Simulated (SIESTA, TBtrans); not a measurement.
# Transport through 1,2-ethanedithiolate between adatoms on two Au(111) faces, 3 x 3 cell, first of a series, part 2 of 2

The experiment to be met: the medium class of break-junction conductances of alkanedithiols on gold decays with β = 0.94 ± 0.05 per methylene group (Charge transport in single Au|alkanedithiol|Au junctions (2008), arXiv 0802.2407). Aim: the trend of the conductance over a series that starts from 1,2-ethanedithiolate between adatoms on two Au(111) faces, 3 x 3 cell. The current runs along the third cell vector; the first and last atoms are layers of the leads.

SIESTA 5.4.2 and TBtrans 5.4.2; LDA, numerical atomic orbitals (DZP, SZP on the leads), PseudoDojo norm-conserving files converted to PSML; Green functions with half-infinite leads (the session's first sound run).

So far, conductance (G₀): step 4 (transmission at zero bias, 82 atoms, case carbon atoms 2) 0.0778; step 6 (85 atoms, case carbon atoms 3) 0.0577. Also open channels of the lead: step 4 7.69.

## (7) The junction at zero bias, 88 atoms, case carbon atoms 4

This step: LDA, numerical atomic orbitals (DZP, SZP on the leads), PseudoDojo norm-conserving files converted to PSML; periodic run of the junction (SIESTA 5.4.2).

System of this step: 1,4-butanedithiolate between adatoms on two Au(111) faces, 3 x 3 cell. The cell holds 88 atoms: 74 Au, 2 S, 8 H and 4 C. Its edges and angles: a = 8.846 Å, b = 8.846 Å, c = 30.423 Å, α = 90.0°, β = 90.0°, γ = 60.0°. Regions: left electrode layer, 27 atoms (27 Au); scattering region, 34 atoms (20 Au, 2 S, 8 H and 4 C); right electrode layer, 27 atoms (27 Au). The structure's axis is c.

Changed here: carbon atoms 4.

Contents of DEV.fdf:

```
SystemLabel DEV
NumberOfAtoms 88
NumberOfSpecies 4
%block ChemicalSpeciesLabel
  1 79 Au
  2 16 S
  3 1 H
  4 6 C
%endblock ChemicalSpeciesLabel
LatticeConstant 1.0 Ang
%block LatticeVectors
  8.845906 0.000000 0.000000
  4.422953 7.660779 0.000000
  0.000000 0.000000 30.422628
%endblock LatticeVectors
AtomicCoordinatesFormat Ang
%block AtomicCoordinatesAndAtomicSpecies
  0.000000 0.000000 1.203775 1
  1.474318 2.553593 1.203775 1
  2.948635 5.107186 1.203775 1
  2.948635 0.000000 1.203775 1
  4.422953 2.553593 1.203775 1
  5.897271 5.107186 1.203775 1
  5.897271 0.000000 1.203775 1
  7.371588 2.553593 1.203775 1
  8.845906 5.107186 1.203775 1
  1.474318 0.851198 3.611326 1
  2.948635 3.404791 3.611326 1
  4.422953 5.958384 3.611326 1
  4.422953 0.851198 3.611326 1
  5.897271 3.404791 3.611326 1
  7.371588 5.958384 3.611326 1
  7.371588 0.851198 3.611326 1
  8.845906 3.404791 3.611326 1
  10.320223 5.958384 3.611326 1
  2.948635 1.702395 6.018877 1
  4.422953 4.255988 6.018877 1
  5.897271 6.809581 6.018877 1
  5.897271 1.702395 6.018877 1
  7.371588 4.255988 6.018877 1
  8.845906 6.809581 6.018877 1
  8.845906 1.702395 6.018877 1
  10.320223 4.255988 6.018877 1
  11.794541 6.809581 6.018877 1
  4.422953 2.553593 8.185672 1
  3.515896 1.126383 9.817449 2
  2.659760 2.851082 11.248550 3
  3.220929 1.926968 11.419717 4
  5.161598 2.881364 11.503980 3
  2.600942 1.260963 12.028206 3
  4.542655 2.220698 12.124200 4
  5.104682 1.290115 12.273971 3
  3.741228 3.817096 13.333553 3
  4.303249 2.886510 13.483325 4
  6.244965 3.846239 13.579327 3
  3.684301 2.225847 14.103543 3
  5.624976 3.180233 14.187812 4
  6.186141 2.256116 14.358975 3
  5.330008 3.980810 15.790084 2
  4.422953 2.553593 17.421855 1
  1.474318 0.851198 19.588650 1
  2.948635 3.404791 19.588650 1
  4.422953 5.958384 19.588650 1
  4.422953 0.851198 19.588650 1
  5.897271 3.404791 19.588650 1
  7.371588 5.958384 19.588650 1
  7.371588 0.851198 19.588650 1
  8.845906 3.404791 19.588650 1
  10.320223 5.958384 19.588650 1
  2.948635 1.702395 21.996201 1
  4.422953 4.255988 21.996201 1
  5.897271 6.809581 21.996201 1
  5.897271 1.702395 21.996201 1
  7.371588 4.255988 21.996201 1
  8.845906 6.809581 21.996201 1
  8.845906 1.702395 21.996201 1
  10.320223 4.255988 21.996201 1
  11.794541 6.809581 21.996201 1
  0.000000 0.000000 24.403752 1
  1.474318 2.553593 24.403752 1
  2.948635 5.107186 24.403752 1
  2.948635 0.000000 24.403752 1
  4.422953 2.553593 24.403752 1
  5.897271 5.107186 24.403752 1
  5.897271 0.000000 24.403752 1
  7.371588 2.553593 24.403752 1
  8.845906 5.107186 24.403752 1
  1.474318 0.851198 26.811302 1
  2.948635 3.404791 26.811302 1
  4.422953 5.958384 26.811302 1
  4.422953 0.851198 26.811302 1
  5.897271 3.404791 26.811302 1
  7.371588 5.958384 26.811302 1
  7.371588 0.851198 26.811302 1
  8.845906 3.404791 26.811302 1
  10.320223 5.958384 26.811302 1
  2.948635 1.702395 29.218853 1
  4.422953 4.255988 29.218853 1
  5.897271 6.809581 29.218853 1
  5.897271 1.702395 29.218853 1
  7.371588 4.255988 29.218853 1
  8.845906 6.809581 29.218853 1
  8.845906 1.702395 29.218853 1
  10.320223 4.255988 29.218853 1
  11.794541 6.809581 29.218853 1
%endblock AtomicCoordinatesAndAtomicSpecies
XC.Functional LDA
XC.Authors PW92
PAO.BasisSize DZP
PAO.EnergyShift 0.01 Ry
PAO.SplitNorm 0.15
Mesh.Cutoff 300 Ry
ElectronicTemperature 300 K
Spin non-polarized
MaxSCFIterations 200
SCF.MustConverge true
SCF.DM.Tolerance 0.0001
SCF.H.Tolerance 0.001 eV
SCF.Mixer.Method Pulay
SCF.Mixer.Weight 0.05
SCF.Mixer.History 10
WriteMullikenPop 1
%block PAO.BasisSizes
  Au SZP
%endblock PAO.BasisSizes
%block kgrid.MonkhorstPack
  4 0 0 0.0
  0 4 0 0.0
  0 0 2 0.0
%endblock kgrid.MonkhorstPack
%block TS.Elecs
  Left
  Right
%endblock TS.Elecs
%block TS.Elec.Left
  HS ELEC.TSHS
  chemical-potential Left
  semi-inf-direction -A3
  electrode-position 1
  bulk false
  Eta 0.0001 eV
  Out-of-core true
  tbt.Out-of-core false
%endblock TS.Elec.Left
%block TS.Elec.Right
  HS ELEC.TSHS
  chemical-potential Right
  semi-inf-direction +A3
  electrode-position end -1
  bulk false
  Eta 0.0001 eV
  Out-of-core true
  tbt.Out-of-core false
%endblock TS.Elec.Right
%block TS.ChemPots
  Left
  Right
%endblock TS.ChemPots
%block TS.ChemPot.Left
  mu V/2
  contour.eq
    begin
      C-Left
      T-Left
    end
%endblock TS.ChemPot.Left
%block TS.Contour.C-Left
  part circle
  from -130.0 eV + V/2 to -10 kT + V/2
  points 40
  method g-legendre
%endblock TS.Contour.C-Left
%block TS.Contour.T-Left
  part tail
  from prev to inf
  points 10
  method g-fermi
%endblock TS.Contour.T-Left
%block TS.ChemPot.Right
  mu -V/2
  contour.eq
    begin
      C-Right
      T-Right
    end
%endblock TS.ChemPot.Right
%block TS.Contour.C-Right
  part circle
  from -130.0 eV - V/2 to -10 kT - V/2
  points 40
  method g-legendre
%endblock TS.Contour.C-Right
%block TS.Contour.T-Right
  part tail
  from prev to inf
  points 10
  method g-fermi
%endblock TS.Contour.T-Right
TS.Elecs.Neglect.Principal true
TS.Contours.Eq.Pole 2.5 eV
%block TS.Contours.nEq
  neq
%endblock TS.Contours.nEq
%block TS.Contour.nEq.neq
  part line
  from -|V|/2 - 5 kT to |V|/2 + 5 kT
  delta 0.02 eV
  method mid-rule
%endblock TS.Contour.nEq.neq
SaveElectrostaticPotential true
DM.UseSaveDM true
SolutionMethod diagon
TS.HS.Save true
```

Command:

```
> OMP_NUM_THREADS=1 mpirun -n 8 siesta DEV.fdf > s2.scf0.out
```

Wall time 21 min (8 MPI ranks of Arm Neoverse N1, shared host); peak memory 2.1 GiB.

The largest force on an atom between the electrode layers is 1.8 eV/Å, so this geometry lies well off its minimum at this level.

## (8) T(E) at 0 V, 88 atoms, case carbon atoms 4

This step: LDA, numerical atomic orbitals (DZP, SZP on the leads), PseudoDojo norm-conserving files converted to PSML; Hamiltonian of the periodic cell between leads' self-energies (TBtrans 5.4.2).

Contents of TBT.fdf:

```
TS.Voltage 0 eV
TBT.HS DEV.TSHS
%block TBT.k
  4 0 0 0.0
  0 4 0 0.0
  0 0 1 0.0
%endblock TBT.k
%block TBT.Contour.line
  from -1.02 eV to 1.02 eV
  delta 0.04 eV
  method mid-rule
%endblock TBT.Contour.line
TBT.T.Bulk true
TBT.DOS.Gf true
TBT.T.Eig 3
TBT.Elecs.Eta 0.0001 eV
%include DEV.fdf
```

Command:

```
> OMP_NUM_THREADS=1 mpirun -n 8 tbtrans TBT.fdf > s2.tbt0.out
```

Elapsed: 8.4 min, on 8 MPI ranks; peak memory 0.79 GiB.

One spin. Transmission against energy, zero at the Fermi level:

| energy (eV) | transmission |
| --- | --- |
| -1.000 | 0.0422 |
| -0.920 | 0.0348 |
| -0.800 | 0.0284 |
| -0.720 | 0.0295 |
| -0.600 | 0.0501 |
| -0.520 | 0.112 |
| -0.440 | 0.430 |
| -0.320 | 0.893 |
| -0.240 | 0.988 |
| -0.160 | 0.455 |
| -0.040 | 0.0546 |
| 0.000 | 0.0299 |
| 0.040 | 0.0179 |
| 0.160 | 0.00529 |
| 0.240 | 0.00312 |
| 0.320 | 0.00280 |
| 0.440 | 0.00211 |
| 0.520 | 0.00126 |
| 0.600 | 9.2e-4 |
| 0.720 | 6.8e-4 |
| 0.800 | 5.9e-4 |
| 0.920 | 5.1e-4 |
| 1.000 | 4.8e-4 |

The conductance is 0.0405 G0, 0.52 times that of the case carbon atoms 2. That is a thermal mean; T at the Fermi level itself gives 0.0299 G0. At the Fermi level one eigenchannel carries it, with T = 0.030 (means over the transverse mesh). The thermopower is positive, since T(E) falls through the Fermi level.

## (9) Self-consistent junction, 0 V, 94 atoms, case carbon atoms 6

This step: LDA, numerical atomic orbitals (DZP, SZP on the leads), PseudoDojo norm-conserving files converted to PSML; periodic run of the junction (SIESTA 5.4.2).

System of this step: 1,6-hexanedithiolate between adatoms on two Au(111) faces, 3 x 3 cell. The cell holds 94 atoms: 74 Au, 2 S, 12 H and 6 C. Cell: a = 8.846 Å, b = 8.846 Å, c = 32.991 Å, α = 90.0°, β = 90.0°, γ = 60.0°. Regions: left electrode layer, 27 atoms (27 Au); scattering region, 40 atoms (20 Au, 2 S, 12 H and 6 C); right electrode layer, 27 atoms (27 Au). The structure's axis is c.

Changed here: carbon atoms 6.

Changes to DEV.fdf since step 7:

```diff
@@ -1,3 +1,3 @@
 SystemLabel DEV
-NumberOfAtoms 88
+NumberOfAtoms 94
 NumberOfSpecies 4
@@ -13,3 +13,3 @@
   4.422953 7.660779 0.000000
-  0.000000 0.000000 30.422628
+  0.000000 0.000000 32.991097
 %endblock LatticeVectors
@@ -45,62 +45,11 @@
   4.422953 2.553593 8.185672 1
-  3.515896 1.126383 9.817449 2
-  2.659760 2.851082 11.248550 3
-  3.220929 1.926968 11.419717 4
-  5.161598 2.881364 11.503980 3
-  2.600942 1.260963 12.028206 3
-  4.542655 2.220698 12.124200 4
-  5.104682 1.290115 12.273971 3
-  3.741228 3.817096 13.333553 3
-  4.303249 2.886510 13.483325 4
-  6.244965 3.846239 13.579327 3
-  3.684301 2.225847 14.103543 3
-  5.624976 3.180233 14.187812 4
-  6.186141 2.256116 14.358975 3
-  5.330008 3.980810 15.790084 2
-  4.422953 2.553593 17.421855 1
-  1.474318 0.851198 19.588650 1
-  2.948635 3.404791 19.588650 1
-  4.422953 5.958384 19.588650 1
-  4.422953 0.851198 19.588650 1
-  5.897271 3.404791 19.588650 1
-  7.371588 5.958384 19.588650 1
-  7.371588 0.851198 19.588650 1
-  8.845906 3.404791 19.588650 1
-  10.320223 5.958384 19.588650 1
-  2.948635 1.702395 21.996201 1
-  4.422953 4.255988 21.996201 1
-  5.897271 6.809581 21.996201 1
-  5.897271 1.702395 21.996201 1
-  7.371588 4.255988 21.996201 1
-  8.845906 6.809581 21.996201 1
-  8.845906 1.702395 21.996201 1
-  10.320223 4.255988 21.996201 1
-  11.794541 6.809581 21.996201 1
-  0.000000 0.000000 24.403752 1
-  1.474318 2.553593 24.403752 1
-  2.948635 5.107186 24.403752 1
-  2.948635 0.000000 24.403752 1
-  4.422953 2.553593 24.403752 1
-  5.897271 5.107186 24.403752 1
-  5.897271 0.000000 24.403752 1
-  7.371588 2.553593 24.403752 1
-  8.845906 5.107186 24.403752 1
-  1.474318 0.851198 26.811302 1
-  2.948635 3.404791 26.811302 1
-  4.422953 5.958384 26.811302 1
-  4.422953 0.851198 26.811302 1
-  5.897271 3.404791 26.811302 1
-  7.371588 5.958384 26.811302 1
-  7.371588 0.851198 26.811302 1
-  8.845906 3.404791 26.811302 1
-  10.320223 5.958384 26.811302 1
-  2.948635 1.702395 29.218853 1
-  4.422953 4.255988 29.218853 1
-  5.897271 6.809581 29.218853 1
-  5.897271 1.702395 29.218853 1
-  7.371588 4.255988 29.218853 1
-  8.845906 6.809581 29.218853 1
-  8.845906 1.702395 29.218853 1
-  10.320223 4.255988 29.218853 1
-  11.794541 6.809581 29.218853 1
+  3.594320 0.515036 9.010256 2
+  1.911514 1.464941 10.431546 3
+[... 58 atom lines left out ...]
+  5.897271 1.702395 31.787322 1
+  7.371588 4.255988 31.787322 1
+  8.845906 6.809581 31.787322 1
+  8.845906 1.702395 31.787322 1
+  10.320223 4.255988 31.787322 1
+  11.794541 6.809581 31.787322 1
 %endblock AtomicCoordinatesAndAtomicSpecies
```

Atom lines that are left out differ too.

Command:

```
> OMP_NUM_THREADS=1 mpirun -n 8 siesta DEV.fdf > s3.scf0.out
```

The job ended after 21 min (8 MPI ranks; peak memory 2.2 GiB).

The largest force on an atom between the electrode layers is 1.6 eV/Å, so this geometry lies well off its minimum at this level.

## (10) Transmission at zero bias, 94 atoms, case carbon atoms 6

This step: LDA, numerical atomic orbitals (DZP, SZP on the leads), PseudoDojo norm-conserving files converted to PSML; Hamiltonian of the periodic cell between leads' self-energies (TBtrans 5.4.2).

TBT.fdf is that of step 8.

Command:

```
> OMP_NUM_THREADS=1 mpirun -n 8 tbtrans TBT.fdf > s3.tbt0.out
```

The job ended after 8.3 min (8 MPI ranks; peak memory 0.8 GiB).

One spin. The transmission by energy, zero at the Fermi level:

energy (eV), transmission and a bar:
```
   -1.000     0.0193 ###########
   -0.960     0.0207 ############
   -0.880     0.0248 ###############
   -0.840     0.0279 ################
   -0.800     0.0319 ###################
   -0.720     0.0425 #########################
   -0.680     0.0478 ############################
   -0.640     0.0506 ##############################
   -0.560     0.0425 #########################
   -0.520     0.0339 ####################
   -0.440     0.0197 ###########
   -0.400     0.0151 #########
   -0.360     0.0118 #######
   -0.280     0.0083 #####
   -0.240     0.0074 ####
   -0.200     0.0068 ####
   -0.120     0.0078 ####
   -0.080     0.0068 ####
   -0.040     0.0052 ###
    0.000     0.0040 ##
    0.040     0.0032 ##
    0.080     0.0026 #
    0.120     0.0022 #
    0.200     0.0018 #
    0.240     0.0019 #
    0.280     0.0024 #
    0.360     0.0058 ###
    0.400     0.0052 ###
    0.440     0.0031 ##
    0.520     0.0014 
    0.560     0.0011 
    0.640     0.0009 
    0.680     0.0008 
    0.720     0.0007 
    0.800     0.0007 
    0.840     0.0006 
    0.880     0.0006 
    0.960     0.0006 
    1.000     0.0006
```

The conductance is 0.00420 G0, 0.054 times that of the case carbon atoms 2. At the Fermi level one eigenchannel carries it, with T = 0.0039 (means over the transverse mesh). The thermopower is positive, since T(E) falls through the Fermi level.

## (11) The junction at zero bias, 100 atoms, case carbon atoms 8

This step: LDA, numerical atomic orbitals (DZP, SZP on the leads), PseudoDojo norm-conserving files converted to PSML; periodic run of the junction (SIESTA 5.4.2).

System of this step: 1,8-octanedithiolate between adatoms on two Au(111) faces, 3 x 3 cell. The cell holds 100 atoms: 74 Au, 2 S, 8 C and 16 H. Cell: a = 8.846 Å, b = 8.846 Å, c = 34.233 Å, α = 90.0°, β = 90.0°, γ = 60.0°. Regions: left electrode layer, 27 atoms (27 Au); scattering region, 46 atoms (20 Au, 2 S, 8 C and 16 H); right electrode layer, 27 atoms (27 Au). The structure's axis is c.

Changed here: carbon atoms 8.

Changes to DEV.fdf since step 9:

```diff
@@ -1,3 +1,3 @@
 SystemLabel DEV
-NumberOfAtoms 94
+NumberOfAtoms 100
 NumberOfSpecies 4
@@ -6,4 +6,4 @@
   2 16 S
-  3 1 H
-  4 6 C
+  3 6 C
+  4 1 H
 %endblock ChemicalSpeciesLabel
@@ -13,3 +13,3 @@
   4.422953 7.660779 0.000000
-  0.000000 0.000000 32.991097
+  0.000000 0.000000 34.232872
 %endblock LatticeVectors
@@ -45,11 +45,11 @@
   4.422953 2.553593 8.185672 1
-  3.594320 0.515036 9.010256 2
-  1.911514 1.464941 10.431546 3
-[... 58 atom lines left out ...]
-  5.897271 1.702395 31.787322 1
-  7.371588 4.255988 31.787322 1
-  8.845906 6.809581 31.787322 1
-  8.845906 1.702395 31.787322 1
-  10.320223 4.255988 31.787322 1
-  11.794541 6.809581 31.787322 1
+  4.602533 0.306796 8.850449 2
+  4.075854 0.008443 10.562266 3
+[... 64 atom lines left out ...]
+  5.897271 1.702395 33.029097 1
+  7.371588 4.255988 33.029097 1
+  8.845906 6.809581 33.029097 1
+  8.845906 1.702395 33.029097 1
+  10.320223 4.255988 33.029097 1
+  11.794541 6.809581 33.029097 1
 %endblock AtomicCoordinatesAndAtomicSpecies
```

Atom lines that are left out differ too.

Command:

```
> OMP_NUM_THREADS=1 mpirun -n 8 siesta DEV.fdf > s4.scf0.out
```

Elapsed: 23 min, on 8 MPI ranks; peak memory 2.2 GiB.

The largest force on an atom between the electrode layers is 1.9 eV/Å, so this geometry lies well off its minimum at this level.

## (12) Transmission at zero bias, 100 atoms, case carbon atoms 8

This step: LDA, numerical atomic orbitals (DZP, SZP on the leads), PseudoDojo norm-conserving files converted to PSML; Hamiltonian of the periodic cell between leads' self-energies (TBtrans 5.4.2).

TBT.fdf is that of step 10.

Command:

```
> OMP_NUM_THREADS=1 mpirun -n 8 tbtrans TBT.fdf > s4.tbt0.out
```

The job ended after 8.3 min (8 MPI ranks; peak memory 0.8 GiB).

One spin. Table of transmission by energy, zero at the Fermi level:

| energy (eV) | transmission |
| --- | --- |
| -1.000 | 0.00193 |
| -0.920 | 0.00341 |
| -0.880 | 0.00504 |
| -0.800 | 0.0132 |
| -0.720 | 0.0377 |
| -0.640 | 0.0551 |
| -0.600 | 0.0433 |
| -0.520 | 0.0187 |
| -0.440 | 0.00777 |
| -0.360 | 0.00376 |
| -0.320 | 0.00276 |
| -0.240 | 0.00175 |
| -0.160 | 0.00136 |
| -0.120 | 0.00121 |
| -0.040 | 9.1e-4 |
| 0.000 | 7.6e-4 |
| 0.040 | 6.4e-4 |
| 0.120 | 4.5e-4 |
| 0.160 | 3.6e-4 |
| 0.240 | 3.3e-4 |
| 0.320 | 4.8e-4 |
| 0.360 | 5.7e-4 |
| 0.440 | 5.3e-4 |
| 0.520 | 4.0e-4 |
| 0.600 | 3.1e-4 |
| 0.640 | 2.8e-4 |
| 0.720 | 2.3e-4 |
| 0.800 | 2.0e-4 |
| 0.880 | 1.7e-4 |
| 0.920 | 1.6e-4 |
| 1.000 | 1.5e-4 |

The conductance is 7.7e-4 G0, 0.0099 times that of the case carbon atoms 2. At the Fermi level one eigenchannel carries it, with T = 7.6e-4 (means over the transverse mesh). The thermopower is positive, since T(E) falls through the Fermi level. By hand: Mott's formula S = −(π²k²T/3e) d ln T/dE has the factor 7.33 µV/K × eV at 300 K; T(−0.05 eV) = 9.42e-4 and T(+0.05 eV) = 6.17e-4 give a slope of -4.23 per eV and S ≈ 31.0 µV/K, against 30.3 from the full integral.

## (13) The series together

The series side by side:

| case | conductance (G₀) | thermopower (μV/K) |
| --- | --- | --- |
| carbon atoms 2 | 0.07776 | 101.6 |
| carbon atoms 3 | 0.05769 | 13.31 |
| carbon atoms 4 | 0.04051 | 125.2 |
| carbon atoms 6 | 0.004200 | 41.54 |
| carbon atoms 8 | 7.74e-4 | 30.30 |

The runs together. The transmission by energy, zero at the Fermi level:

| energy (eV) | carbon atoms 2 | carbon atoms 3 | carbon atoms 4 | carbon atoms 6 | carbon atoms 8 |
| --- | --- | --- | --- | --- | --- |
| -1.000 | 0.107 | 0.719 | 0.0422 | 0.0193 | 0.00193 |
| -0.920 | 0.103 | 0.691 | 0.0348 | 0.0225 | 0.00341 |
| -0.800 | 0.0871 | 0.556 | 0.0284 | 0.0319 | 0.0132 |
| -0.720 | 0.0789 | 0.434 | 0.0295 | 0.0425 | 0.0377 |
| -0.640 | 0.0810 | 0.316 | 0.0390 | 0.0506 | 0.0551 |
| -0.600 | 0.0891 | 0.269 | 0.0501 | 0.0489 | 0.0433 |
| -0.520 | 0.144 | 0.194 | 0.112 | 0.0339 | 0.0187 |
| -0.400 | 0.764 | 0.123 | 0.802 | 0.0151 | 0.00531 |
| -0.320 | 0.936 | 0.0955 | 0.893 | 0.00965 | 0.00276 |
| -0.240 | 0.992 | 0.0803 | 0.988 | 0.00735 | 0.00175 |
| -0.200 | 0.910 | 0.0758 | 0.843 | 0.00681 | 0.00152 |
| -0.120 | 0.347 | 0.0691 | 0.206 | 0.00781 | 0.00121 |
| 0.000 | 0.0591 | 0.0577 | 0.0299 | 0.00396 | 7.6e-4 |
| 0.120 | 0.0255 | 0.0442 | 0.00765 | 0.00219 | 4.5e-4 |
| 0.200 | 0.0214 | 0.0391 | 0.00395 | 0.00175 | 3.3e-4 |
| 0.320 | 0.0445 | 0.0524 | 0.00280 | 0.00385 | 4.8e-4 |
| 0.400 | 0.0519 | 0.0561 | 0.00297 | 0.00518 | 5.8e-4 |
| 0.480 | 0.00880 | 0.0517 | 0.00157 | 0.00193 | 4.6e-4 |
| 0.600 | 0.00545 | 0.0429 | 9.2e-4 | 9.7e-4 | 3.1e-4 |
| 0.720 | 0.00475 | 0.0364 | 6.8e-4 | 7.5e-4 | 2.3e-4 |
| 0.800 | 0.00445 | 0.0332 | 5.9e-4 | 6.7e-4 | 2.0e-4 |
| 0.880 | 0.00422 | 0.0307 | 5.4e-4 | 6.1e-4 | 1.7e-4 |
| 1.000 | 0.00401 | 0.0280 | 4.8e-4 | 5.6e-4 | 1.5e-4 |

## (14) Trend over the series

This step: conductance over a series of junctions (SIESTA post-processed).

The members are gathered to read the trend.

The conductance by carbon atoms:

| carbon atoms | conductance (G0 = 2e²/h, a cell) |
| --- | --- |
| 2.00 | 0.0778 |
| 3.00 | 0.0577 |
| 4.00 | 0.0405 |
| 6.00 | 0.00420 |
| 8.00 | 7.7e-4 |

## (15) Results

| Item | Value |
| --- | --- |
| conductance, carbon atoms 2 | 0.0778 G₀ |
| conductance, carbon atoms 8 | 7.7e-4 G₀ |

**Reading.** The conductance goes from 0.0778 to 7.7e-4 G0 as the number of carbon atoms goes from 2 to 8, falling at every step. Past the first member it decays as exp(−βx) with β = 0.907 per carbon atom, though the points scatter about that line. By hand from the second and last members: ln(0.0577 / 7.7e-4) / (8 − 3) = 0.862. Against the measured β, the computed 0.91 lies within its range. The geometry stands as built, unrelaxed; at zero bias the first case bears forces up to 1.6 eV/Å on atoms away from the electrode layers. Semilocal functionals misplace molecular levels, as a rule towards the Fermi level. The lower face lies in the electrode layer itself, so the junction's own Hamiltonian is kept there and the leads enter by their self-energies alone. The transverse mesh and the energy step were not refined, so the conductance is not shown to be converged. Spin-orbit coupling is left out. Of the session's 19 records, 7 are not shown: repeated electrode runs and relaxations, cycles of the same form as earlier ones, some side tests of settings, or summaries that rest on unsound runs.

[Logs are printed without paths, hosts, clocks, repeated set-up lines and the standing remarks that a program may print on its own settings, such as how far it seeks lower states.]

[Hosts, paths, dates, database ids (printed as entryN), source tags and the programs' standing remarks are cut or masked in the printed files.]
